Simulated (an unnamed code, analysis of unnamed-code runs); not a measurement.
# A hop of F in SrBrF (P4/nmm), charge +1

Aim: the barrier of one jump in SrBrF (P4/nmm) at charge +1: V_F hop (3.0 Å). The model is a cell of 48 host atoms with 1 F taken out; F is the atom that moves.

Calculated with the unnamed code; plane-wave PAW DFT, PBEsol; nudged elastic band between two relaxed defect structures at fixed charge in a uniform background.

## Step 1: Set-up

The cell holds 47 atoms: 16 Sr, 16 Br and 15 F. Cell: a = 8.352 Å, b = 8.352 Å, c = 14.596 Å, α = 90.0°, β = 90.0°, γ = 90.0°. It derives from SrBrF (space group P4/nmm). Nearest the centre at fractional (0.625, 0.375, 0.500): F35 at 1.48 Å, Sr25 at 2.00 Å, Sr44 at 2.00 Å, Br34 at 2.97 Å, Br39 at 2.97 Å, F11 at 3.30 Å, F24 at 3.30 Å, F47 at 3.30 Å. The cell carries charge +1.

The cell's shortest repeat is 8.4 Å.

## Step 2: Relaxation of the start point, charge +1

A barrier is counted from a minimum, so both ends are relaxed first. Small random displacements break the symmetry of the ideal sites, so that the defect can distort if it gains by it. The charge of +1 is set by the electron count, and a uniform background keeps the cell neutral.

qp1.start/input.yaml reads:

```yaml
crystal:
  lattice:
    - [8.35173479, 0.0, 0.0]
    - [0.0, 8.35173479, 0.0]
    - [0.0, 0.0, 14.59551862]
  atoms:
    - { symbol: Sr, position: [0.0, 0.25, 0.40715218] }
    - { symbol: Sr, position: [0.25, 0.0, 0.09284782] }
    - { symbol: Br, position: [0.25, 0.0, 0.32318554] }
    - { symbol: Br, position: [0.0, 0.25, 0.17681446] }
    - { symbol: F, position: [0.25, 0.25, 0.0] }
    - { symbol: F, position: [0.0, 0.0, 0.0] }
    - { symbol: Sr, position: [0.0, 0.25, 0.90715218] }
    - { symbol: Sr, position: [0.25, 0.0, 0.59284782] }
    - { symbol: Br, position: [0.25, 0.0, 0.82318554] }
    - { symbol: Br, position: [0.0, 0.25, 0.67681446] }
    - { symbol: F, position: [0.25, 0.25, 0.5] }
    - { symbol: F, position: [0.0, 0.0, 0.5] }
    - { symbol: Sr, position: [0.0, 0.75, 0.40715218] }
    - { symbol: Sr, position: [0.25, 0.5, 0.09284782] }
    - { symbol: Br, position: [0.25, 0.5, 0.32318554] }
    - { symbol: Br, position: [0.0, 0.75, 0.17681446] }
    - { symbol: F, position: [0.25, 0.75, 0.0] }
    - { symbol: F, position: [0.0, 0.5, 0.0] }
    - { symbol: Sr, position: [0.0, 0.75, 0.90715218] }
    - { symbol: Sr, position: [0.25, 0.5, 0.59284782] }
    - { symbol: Br, position: [0.25, 0.5, 0.82318554] }
    - { symbol: Br, position: [0.0, 0.75, 0.67681446] }
    - { symbol: F, position: [0.25, 0.75, 0.5] }
    - { symbol: F, position: [0.0, 0.5, 0.5] }
    - { symbol: Sr, position: [0.5, 0.25, 0.40715218] }
    - { symbol: Sr, position: [0.75, 0.0, 0.09284782] }
    - { symbol: Br, position: [0.75, 0.0, 0.32318554] }
    - { symbol: Br, position: [0.5, 0.25, 0.17681446] }
    - { symbol: F, position: [0.75, 0.25, 0.0] }
    - { symbol: F, position: [0.5, 0.0, 0.0] }
    - { symbol: Sr, position: [0.5, 0.25, 0.90715218] }
    - { symbol: Sr, position: [0.75, 0.0, 0.59284782] }
    - { symbol: Br, position: [0.75, 0.0, 0.82318554] }
    - { symbol: Br, position: [0.5, 0.25, 0.67681446] }
    - { symbol: F, position: [0.75, 0.25, 0.5] }
    - { symbol: F, position: [0.5, 0.0, 0.5] }
    - { symbol: Sr, position: [0.5, 0.75, 0.40715218] }
    - { symbol: Sr, position: [0.75, 0.5, 0.09284782] }
    - { symbol: Br, position: [0.75, 0.5, 0.32318554] }
    - { symbol: Br, position: [0.5, 0.75, 0.17681446] }
    - { symbol: F, position: [0.75, 0.75, 0.0] }
    - { symbol: F, position: [0.5, 0.5, 0.0] }
    - { symbol: Sr, position: [0.5, 0.75, 0.90715218] }
    - { symbol: Sr, position: [0.75, 0.5, 0.59284782] }
    - { symbol: Br, position: [0.75, 0.5, 0.82318554] }
    - { symbol: Br, position: [0.5, 0.75, 0.67681446] }
    - { symbol: F, position: [0.75, 0.75, 0.5] }
total_charge: 1
basis:
  ecutwfc: 420
  xc_grid: 2
hamiltonian:
  xc: pbesol
kpoints:
  mp_grid: { grid: [1, 1, 1] }
scf:
  occupations: { method: fixed }
  max_iter: 120
output:
  forces: true
relax:
  f_tol: 0.02
  max_steps: 70
  random_displacement: { amplitude: 0.03, seed: 3835 }
```

Run with:

```bash
$ dft run input.yaml --threads 4 --pin off --max-ram 7536MiB --backend cpu --events-out ev --progress --plain --runs-dir out
```

Numbers of over 12 decimals in the logs are rounded to 6 here.

Output:

```text
[... repeated set-up lines and file paths are left out, and long positions are rounded to six places ...]
The last accepted step is kept in <dir> (removed where the run ends without a failure and the disk answers)
Engine: dft, x86_64-unknown-linux-gnu
Pseudopotentials: kind: paw
Pseudopotential: Sr, paw, valence charge 10, recommended cutoff 420 eV (normal), Sr.paw
Pseudopotential: Br, paw, valence charge 7, recommended cutoff 420 eV (normal), Br.paw
Pseudopotential: F, paw, valence charge 7, recommended cutoff 420 eV (normal), F.paw
Functional definition: PBEsol
  exchange = pbesol_x
  correlation = pbesol_c
Crystal: 47 atoms, lattice volume = 1018.059 Å³
Basis set: ecut = 420 eV, 19881 PW (Γ), exchange–correlation on 120×120×200 points (8 copies of the dense FFT grid, shifted against one another)
Bands: 235, of which v1, the nominal top of the filled ones, is band 188 counted from 1 (187 counted from 0)
Symmetry: 1 space group operations
k-points: 1
Non-local potential: Sr, projectors of the file, l = 0: 3, l = 1: 2, l = 2: 2
Non-local potential: Br, projectors of the file, l = 0: 2, l = 1: 2, l = 2: 2
Non-local potential: F, projectors of the file, l = 0: 2, l = 1: 2, l = 2: 1
PAW form: soft (Blöchl's): semilocal exchange-correlation on the pseudo side does not see the compensation charge
PAW frozen core: Sr, regenerated for the run's functional, and the local potential with it (the file was generated under x = pbe(κ = 0.804, μ = 0.219515), c = pbe(β = 0.066725))
PAW frozen core: Br, regenerated for the run's functional, and the local potential with it (the file was generated under x = pbe(κ = 0.804, μ = 0.219515), c = pbe(β = 0.066725))
PAW frozen core: F, regenerated for the run's functional, and the local potential with it (the file was generated under x = pbe(κ = 0.804, μ = 0.219515), c = pbe(β = 0.066725))
PAW one-centre angular grid: Sr, 110 points (default); XC on 64 Gauss nodes
PAW one-centre angular grid: Br, 110 points (default); XC on 64 Gauss nodes
PAW one-centre angular grid: F, 110 points (default); XC on 64 Gauss nodes
Initial density: superposition of atomic densities (neutral atoms scaled as one to the charged cell's electrons: chi_scale 0, normalization atom), corrected by the library's trained network
Initial wavefunctions: pseudopotential atomic-orbital guess
Functional: x = pbesol(κ = 0.804, μ = 0.123457), c = pbesol(β = 0.046)
SCF iter   1: F=—  HF=-111773.048503 eV  |F-HF|=—  |Δ(HF+E_count)|=         —  Δρ=4.59e-3  dr2=6.22e-1  ethr=1.77e-3  ⟨swp⟩=8.0  Hψ=983  notcnv=0  defer=46
preconditioner: auto → Resta (q_TF=auto, 2.311 Å⁻¹)  ε∞=3.0  [insulator: Δε(μ)=3.040 eV  Ē_g=14.472 eV  n_scr=214 (ndim 8)  ℏωp=20.6 eV  f_vac=0.000  ε∞_Penn≈3.0]
SCF iter   2: F=—  HF=-111772.911276 eV  |F-HF|=—  |Δ(HF+E_count)|=   1.37e-1  Δρ=1.99e-3  dr2=1.61e-1  ethr=1.65e-4  ⟨swp⟩=7.0  Hψ=363  notcnv=0  defer=46
SCF iter   3: F=—  HF=-111772.883591 eV  |F-HF|=—  |Δ(HF+E_count)|=   2.77e-2  Δρ=2.01e-3  dr2=3.74e-2  ethr=4.29e-5  ⟨swp⟩=7.0  Hψ=360  notcnv=0  defer=45
SCF iter   4: F=—  HF=-111772.880696 eV  |F-HF|=—  |Δ(HF+E_count)|=   2.89e-3  Δρ=6.65e-4  dr2=5.05e-3  ethr=9.95e-6  ⟨swp⟩=5.0  Hψ=429  notcnv=0  defer=45
SCF iter   5: F=—  HF=-111772.882368 eV  |F-HF|=—  |Δ(HF+E_count)|=   1.67e-3  Δρ=1.47e-4  dr2=2.70e-4  ethr=1.34e-6  ⟨swp⟩=3.0  Hψ=462  notcnv=0  defer=45
SCF iter   6: F=—  HF=-111772.882671 eV  |F-HF|=—  |Δ(HF+E_count)|=   3.03e-4  Δρ=4.73e-5  dr2=2.76e-5  ethr=7.18e-8  ⟨swp⟩=3.0  Hψ=384  notcnv=0  defer=45
SCF iter   7: F=—  HF=-111772.882697 eV  |F-HF|=—  |Δ(HF+E_count)|=   2.56e-5  Δρ=4.08e-5  dr2=1.04e-5  ethr=2.66e-9  ⟨swp⟩=6.0  Hψ=891  notcnv=0
SCF iter   8: F=-111772.882695 eV  HF=-111772.882695 eV  |F-HF|=3.22e-7  |Δ(HF+E_count)|=   1.29e-6  Δρ=1.13e-5  dr2=9.78e-7  ethr=2.66e-9  ⟨swp⟩=6.0  Hψ=719  notcnv=0
SCF 1 converged in 8 iterations: F = -111772.882695 eV  dr2 = 9.78e-7
  greatest PAW one-centre occupation: 0.986 electrons in one spin orbital (limit 2), on the Sr atom at site 0 (counted from 0), in its partial waves of l = 0
relax step   1: F+E_penalty+E_count = -111772.88269502 eV  Δ(F+E_penalty+E_count) = +0.000e0 eV  max|allowed force component| = 1.186e0 eV/Å  Δτ_max = 0.0000 Å  (8 SCF iters, dr2 threshold 1.00e-5 eV, accepted)
[... the SCF cycles and remarks between the steps are left out from here to the last step ...]
relax step   2: F+E_penalty+E_count = -111773.67884486 eV  Δ(F+E_penalty+E_count) = -7.961e-1 eV  max|allowed force component| = 2.334e-1 eV/Å  Δτ_max = 0.1950 Å  (6 SCF iters, dr2 threshold 8.80e-5 eV, accepted)
relax step   3: F+E_penalty+E_count = -111773.77817361 eV  Δ(F+E_penalty+E_count) = -9.933e-2 eV  max|allowed force component| = 5.973e-2 eV/Å  Δτ_max = 0.0848 Å  (6 SCF iters, dr2 threshold 3.40e-6 eV, accepted)
SCF iter   1: F=—  HF=-111773.783270 eV  |F-HF|=—  |Δ(HF+E_count)|=         —  Δρ=5.03e-4  dr2=4.73e-3  ethr=1.80e-5  ⟨swp⟩=6.0  Hψ=506  notcnv=0  defer=45
SCF iter   2: F=—  HF=-111773.782161 eV  |F-HF|=—  |Δ(HF+E_count)|=   1.11e-3  Δρ=2.48e-4  dr2=1.09e-3  ethr=1.26e-6  ⟨swp⟩=2.0  Hψ=312  notcnv=0  defer=45
SCF iter   3: F=—  HF=-111773.781895 eV  |F-HF|=—  |Δ(HF+E_count)|=   2.66e-4  Δρ=7.24e-5  dr2=4.68e-5  ethr=2.89e-7  ⟨swp⟩=2.0  Hψ=350  notcnv=0  defer=45
SCF iter   4: F=—  HF=-111773.782194 eV  |F-HF|=—  |Δ(HF+E_count)|=   2.99e-4  Δρ=5.85e-5  dr2=2.21e-5  ethr=1.24e-8  ⟨swp⟩=3.0  Hψ=361  notcnv=0  defer=45
SCF iter   5: F=—  HF=-111773.782190 eV  |F-HF|=—  |Δ(HF+E_count)|=   4.02e-6  Δρ=1.17e-5  dr2=1.09e-6  ethr=5.88e-9  ⟨swp⟩=2.0  Hψ=360  notcnv=0  defer=45
SCF iter   6: F=—  HF=-111773.782190 eV  |F-HF|=—  |Δ(HF+E_count)|=   3.49e-7  Δρ=3.64e-6  dr2=1.27e-7  ethr=2.89e-10  ⟨swp⟩=3.0  Hψ=389  notcnv=0  defer=45
SCF iter   7: F=-111773.782191 eV  HF=-111773.782191 eV  |F-HF|=2.25e-8  |Δ(HF+E_count)|=   1.57e-7  Δρ=2.68e-6  dr2=4.72e-8  ethr=2.66e-11  ⟨swp⟩=5.0  Hψ=814  notcnv=0
SCF 4 converged in 7 iterations: F = -111773.782191 eV  dr2 = 4.72e-8
relax step   4: F+E_penalty+E_count = -111773.78219058 eV  Δ(F+E_penalty+E_count) = -4.017e-3 eV  max|allowed force component| = 7.758e-3 eV/Å  Δτ_max = 0.0226 Å  (7 SCF iters, accepted)
SCF converged after 7 iterations
Free energy (F): -111773.782191 eV
Harris-Foulkes:  -111773.782191 eV  (|F-HF|=2.25e-8)
Internal energy: -111773.782191 eV  (E = F + TS)
E sigma→0 (E₀):  -111773.782191 eV
Fermi energy:    5.154837 eV
--- Per-component energies (eV) ---
  E_band       = -1926.249666
  E_kinetic    = 9171.276439
  E_local      = -25157.358559  (includes V_loc(G=0)·N_el)
  E_nonlocal   = 5487.983785
  E_hartree    = 8103.602972
  E_xc         = -8133.452523
  E_vxc        = -5796.955974  (∫ρ·V_xc dr)
  E_paw        = -80460.079665  (= ΣΔE_a)
  E_vpaw       = -1838.450457  (= ΣTr[D̂ρ^β])
  E_aug_tail   = 0.030472  (compensation charges beyond the density's cutoff)
  E_ewald      = -20790.047636
  E_core_change = 4.262523  (= ΣΔE_core)
  E_smearing   = -0.000000  (= −TS)
  E_closure    = 0.000000  (closes the sum)
  E_deformation_potential = 14.127353  (in the stress; not in F)
  Σ components = -111773.782191   (vs F -111773.782191, Δ=0.00e0)
--- Forces (eV/Å), atoms counted from 1 ---
  atom   1  Sr     0.00004814     0.00702948    -0.00322315
  atom   2  Sr     0.00152036     0.00020495     0.00077792
  [... 8 atoms left out ...]
  atom  11  F      0.00115585     0.00080854    -0.00061854
  [... 12 atoms left out ...]
  atom  24  F      0.00021820     0.00001842     0.00476721
  atom  25  Sr    -0.00022816    -0.00713270     0.00775826
  [... 8 atoms left out ...]
  atom  34  Br     0.00000826    -0.00522503     0.00023540
  atom  35  F     -0.00061680     0.00054331    -0.00048417
  atom  36  F     -0.00013923     0.00007297    -0.00592816
  atom  37  Sr    -0.00017263     0.00689009     0.00747691
  [... 1 atom left out ...]
  atom  39  Br     0.00510634    -0.00004710    -0.00051432
  [... 4 atoms left out ...]
  atom  44  Sr     0.00712223    -0.00000190    -0.00654047
  [... 2 atoms left out ...]
  atom  47  F     -0.00079255    -0.00056684    -0.00042048
  max |Σ_I F_I| component: 3.56e-6 eV/Å
--- Relaxed structure (4 steps of the walk, 4 accepted, 0 SCFs on fresh bases) ---
  F+E_penalty+E_count = -111773.78219058 eV   max|allowed force component| = 7.758e-3 eV/Å
  atoms:
    - { symbol: Sr, position: [0.000412, 0.252857, 0.408157] }
    - { symbol: Sr, position: [0.249707, 0.000529, 0.092420] }
    [... 8 atoms left out ...]
    - { symbol: F, position: [0.256774, 0.256941, 0.499589] }
    [... 12 atoms left out ...]
    - { symbol: F, position: [0.000396, 0.500575, 0.502294] }
    - { symbol: Sr, position: [0.500432, 0.234350, 0.396590] }
    [... 8 atoms left out ...]
    - { symbol: Br, position: [0.500416, 0.265539, 0.667076] }
    - { symbol: F, position: [0.744025, 0.256972, 0.499581] }
    - { symbol: F, position: [0.500429, 0.000574, 0.496881] }
    - { symbol: Sr, position: [0.500433, 0.766798, 0.396596] }
    [... 1 atom left out ...]
    - { symbol: Br, position: [0.735477, 0.500575, 0.332078] }
    [... 4 atoms left out ...]
    - { symbol: Sr, position: [0.766633, 0.500576, 0.602582] }
    [... 2 atoms left out ...]
    - { symbol: F, position: [0.744028, 0.744182, 0.499588] }
```

The job ended after 10 s (4 threads of Intel Xeon 6975P-C (Granite Rapids), shared host; peak memory 1 GiB; 36 s of CPU time).

Relaxation path:

| step | energy less that of the first step (eV) | largest force component (eV/Å) |
| --- | --- | --- |
| 1 | 0.0000 | 1.1863 |
| 2 | -0.7962 | 0.2334 |
| 3 | -0.8955 | 0.0597 |
| 4 | -0.8995 | 0.0078 |

The atoms that moved most (Å, from the sites as typed, ahead of the random displacement, the mean shift of all atoms taken out):

| atom | dx | dy | dz | length |
| --- | --- | --- | --- | --- |
| Sr37 | 0.000 | 0.136 | -0.148 | 0.201 |
| Sr20 | -0.136 | 0.000 | 0.148 | 0.201 |
| Sr25 | 0.000 | -0.135 | -0.148 | 0.201 |
| Sr44 | 0.135 | 0.000 | 0.148 | 0.201 |
| Br15 | 0.125 | 0.000 | 0.137 | 0.185 |
| Br34 | 0.000 | 0.125 | -0.136 | 0.185 |
| Br39 | -0.125 | 0.000 | 0.136 | 0.185 |
| Br46 | 0.000 | -0.125 | -0.136 | 0.184 |

Neighbours of F35 at the end:

| atom | distance (Å) |
| --- | --- |
| Sr32 | 2.523 |
| Sr1 | 2.523 |
| Sr25 | 2.537 |
| Sr44 | 2.537 |
| F24 | 2.954 |
| F36 | 2.954 |
| F12 | 3.028 |
| Br34 | 3.181 |
| Br39 | 3.181 |

Numbers from this step:

- free energy: -111773.7822 eV
- r.m.s. move of the farther half of the atoms: 0.03316 Å
- largest move from the ideal geometry of this structure, a common shift of the far atoms taken out: 0.2040 Å

The relaxation gained 0.899 eV and ended with a largest force component of 0.0078 eV/Å.

## Step 3: Relaxation of the end point, charge +1

The end point is relaxed in the same cell and settings, so that the two energies compare. Atoms more than 3.2 Å from the middle of the hop start where the first relaxation left them, the nearer ones on or close to their ideal places, with small random displacements.

qp1.end/input.yaml reads:

```yaml
crystal:
  lattice:
    - [8.35173479, 0.0, 0.0]
    - [0.0, 8.35173479, 0.0]
    - [0.0, 0.0, 14.59551862]
  atoms:
    - { symbol: Sr, position: [2.231e-05, 0.25224346, 0.40856981] }
    - { symbol: Sr, position: [0.2493171, -8.402e-05, 0.09283305] }
[... 8 atom lines left out ...]
    - { symbol: F, position: [0.25638484, 0.25632752, 0.50000189] }
[... 12 atom lines left out ...]
    - { symbol: F, position: [6.62e-06, 0.4999615, 0.50270696] }
    - { symbol: Sr, position: [0.5, 0.25, 0.40715218] }
[... 6 atom lines left out ...]
    - { symbol: Sr, position: [0.74775032, -2.756e-05, 0.59141178] }
[... 1 atom line left out ...]
    - { symbol: Br, position: [0.5, 0.25, 0.67681446] }
    - { symbol: F, position: [0.5, 0.5, 0.5] }
    - { symbol: F, position: [0.50003937, -3.924e-05, 0.49729351] }
    - { symbol: Sr, position: [0.50004367, 0.76618483, 0.39700902] }
[... 1 atom line left out ...]
    - { symbol: Br, position: [0.75, 0.5, 0.32318554] }
[... 4 atom lines left out ...]
    - { symbol: Sr, position: [0.75, 0.5, 0.59284782] }
[... 2 atom lines left out ...]
    - { symbol: F, position: [0.74363879, 0.74356911, 0.50000066] }
total_charge: 1
basis:
  ecutwfc: 420
  xc_grid: 2
hamiltonian:
  xc: pbesol
kpoints:
  mp_grid: { grid: [1, 1, 1] }
scf:
  occupations: { method: fixed }
  max_iter: 120
output:
  forces: true
relax:
  f_tol: 0.02
  max_steps: 70
  random_displacement: { amplitude: 0.01, seed: 3835 }
```

Output:

```text
[...]
Crystal: 47 atoms, lattice volume = 1018.059 Å³
Basis set: ecut = 420 eV, 19881 PW (Γ), exchange–correlation on 120×120×200 points (8 copies of the dense FFT grid, shifted against one another)
Bands: 235, of which v1, the nominal top of the filled ones, is band 188 counted from 1 (187 counted from 0)
Symmetry: 1 space group operations
k-points: 1
[...]
SCF iter   1: F=—  HF=-111772.762132 eV  |F-HF|=—  |Δ(HF+E_count)|=         —  Δρ=4.51e-3  dr2=5.59e-1  ethr=1.77e-3  ⟨swp⟩=10.0  Hψ=982  notcnv=0  defer=46
[...]
SCF iter   8: F=-111772.615872 eV  HF=-111772.615871 eV  |F-HF|=3.50e-7  |Δ(HF+E_count)|=   7.87e-7  Δρ=7.40e-6  dr2=6.56e-7  ethr=2.66e-9  ⟨swp⟩=5.0  Hψ=746  notcnv=0
SCF 1 converged in 8 iterations: F = -111772.615872 eV  dr2 = 6.56e-7
[...]
max |Σ_I F_I| component: 6.79e-6 eV/Å
--- Relaxed structure (5 steps of the walk, 5 accepted, 0 SCFs on fresh bases) ---
  F+E_penalty+E_count = -111773.78228698 eV   max|allowed force component| = 2.160e-3 eV/Å
  atoms:
    - { symbol: Sr, position: [0.016666, 0.250021, 0.396902] }
    - { symbol: Sr, position: [0.250304, -0.000746, 0.092737] }
    [... 8 atoms left out ...]
    - { symbol: F, position: [0.250304, 0.250027, 0.497051] }
    [... 12 atoms left out ...]
    - { symbol: F, position: [-0.006049, 0.493680, 0.499868] }
    - { symbol: Sr, position: [0.483944, 0.250022, 0.396901] }
    [... 6 atoms left out ...]
    - { symbol: Sr, position: [0.750309, -0.016338, 0.602827] }
    [... 1 atom left out ...]
    - { symbol: Br, position: [0.515093, 0.250021, 0.667313] }
    - { symbol: F, position: [0.506653, 0.493671, 0.499862] }
    - { symbol: F, position: [0.506648, 0.006379, 0.499858] }
    [... 2 atoms left out ...]
    - { symbol: Br, position: [0.750310, 0.485230, 0.332412] }
    [... 4 atoms left out ...]
    - { symbol: Sr, position: [0.750307, 0.516385, 0.602829] }
    [... 2 atoms left out ...]
    - { symbol: F, position: [0.750298, 0.750022, 0.502675] }
[key lines of the parts left out:]
SCF converged after 6 iterations
Free energy (F): -111773.782287 eV
Fermi energy:    5.155208 eV
```

It took 13 s on 4 threads; peak memory 1 GiB.

The steps of the relaxation:

| step | energy less that of the first step (eV) | largest force component (eV/Å) |
| --- | --- | --- |
| 1 | 0.0000 | 1.2192 |
| 2 | -0.9657 | 0.2578 |
| 3 | -1.1585 | 0.0726 |
| 4 | -1.1659 | 0.0227 |
| 5 | -1.1664 | 0.0022 |

The atoms that moved most (Å, from the sites as typed, ahead of the random displacement, the mean shift of all atoms taken out):

| atom | dx | dy | dz | length |
| --- | --- | --- | --- | --- |
| Sr32 | 0.020 | -0.138 | 0.169 | 0.219 |
| Sr1 | 0.138 | -0.020 | -0.168 | 0.218 |
| Sr37 | 0.021 | -0.137 | 0.168 | 0.217 |
| Sr20 | 0.137 | -0.021 | -0.168 | 0.217 |
| Sr44 | 0.001 | 0.135 | 0.148 | 0.200 |
| Sr25 | -0.135 | -0.001 | -0.148 | 0.200 |
| Br15 | -0.124 | 0.049 | -0.146 | 0.198 |
| Br46 | -0.048 | 0.124 | 0.146 | 0.197 |

Neighbours of F35 at the end:

| atom | distance (Å) |
| --- | --- |
| Sr20 | 2.523 |
| Sr37 | 2.523 |
| Sr25 | 2.537 |
| Sr44 | 2.537 |
| F11 | 2.954 |
| F47 | 2.954 |
| F23 | 3.028 |
| Br34 | 3.181 |
| Br39 | 3.181 |

Numbers from this step:

```
free energy                                                                                       : -111773.7823 eV
r.m.s. move of the farther half of the atoms                                                      : 0.03333 Å
largest move from the ideal geometry of this structure, a common shift of the far atoms taken out : 0.2044 Å
```

The relaxation gained 1.166 eV and ended with a largest force component of 0.0022 eV/Å. The end lies within 1 meV of the start.

(Continued in part 2 of 3.)

[Logs are printed without paths, hosts, clocks, repeated set-up lines and the standing remarks that a program may print on its own settings, such as how far it seeks lower states.]

[Hosts, paths, dates, database ids (printed as entryN), source tags and the programs' standing remarks are cut or masked in the printed files.]
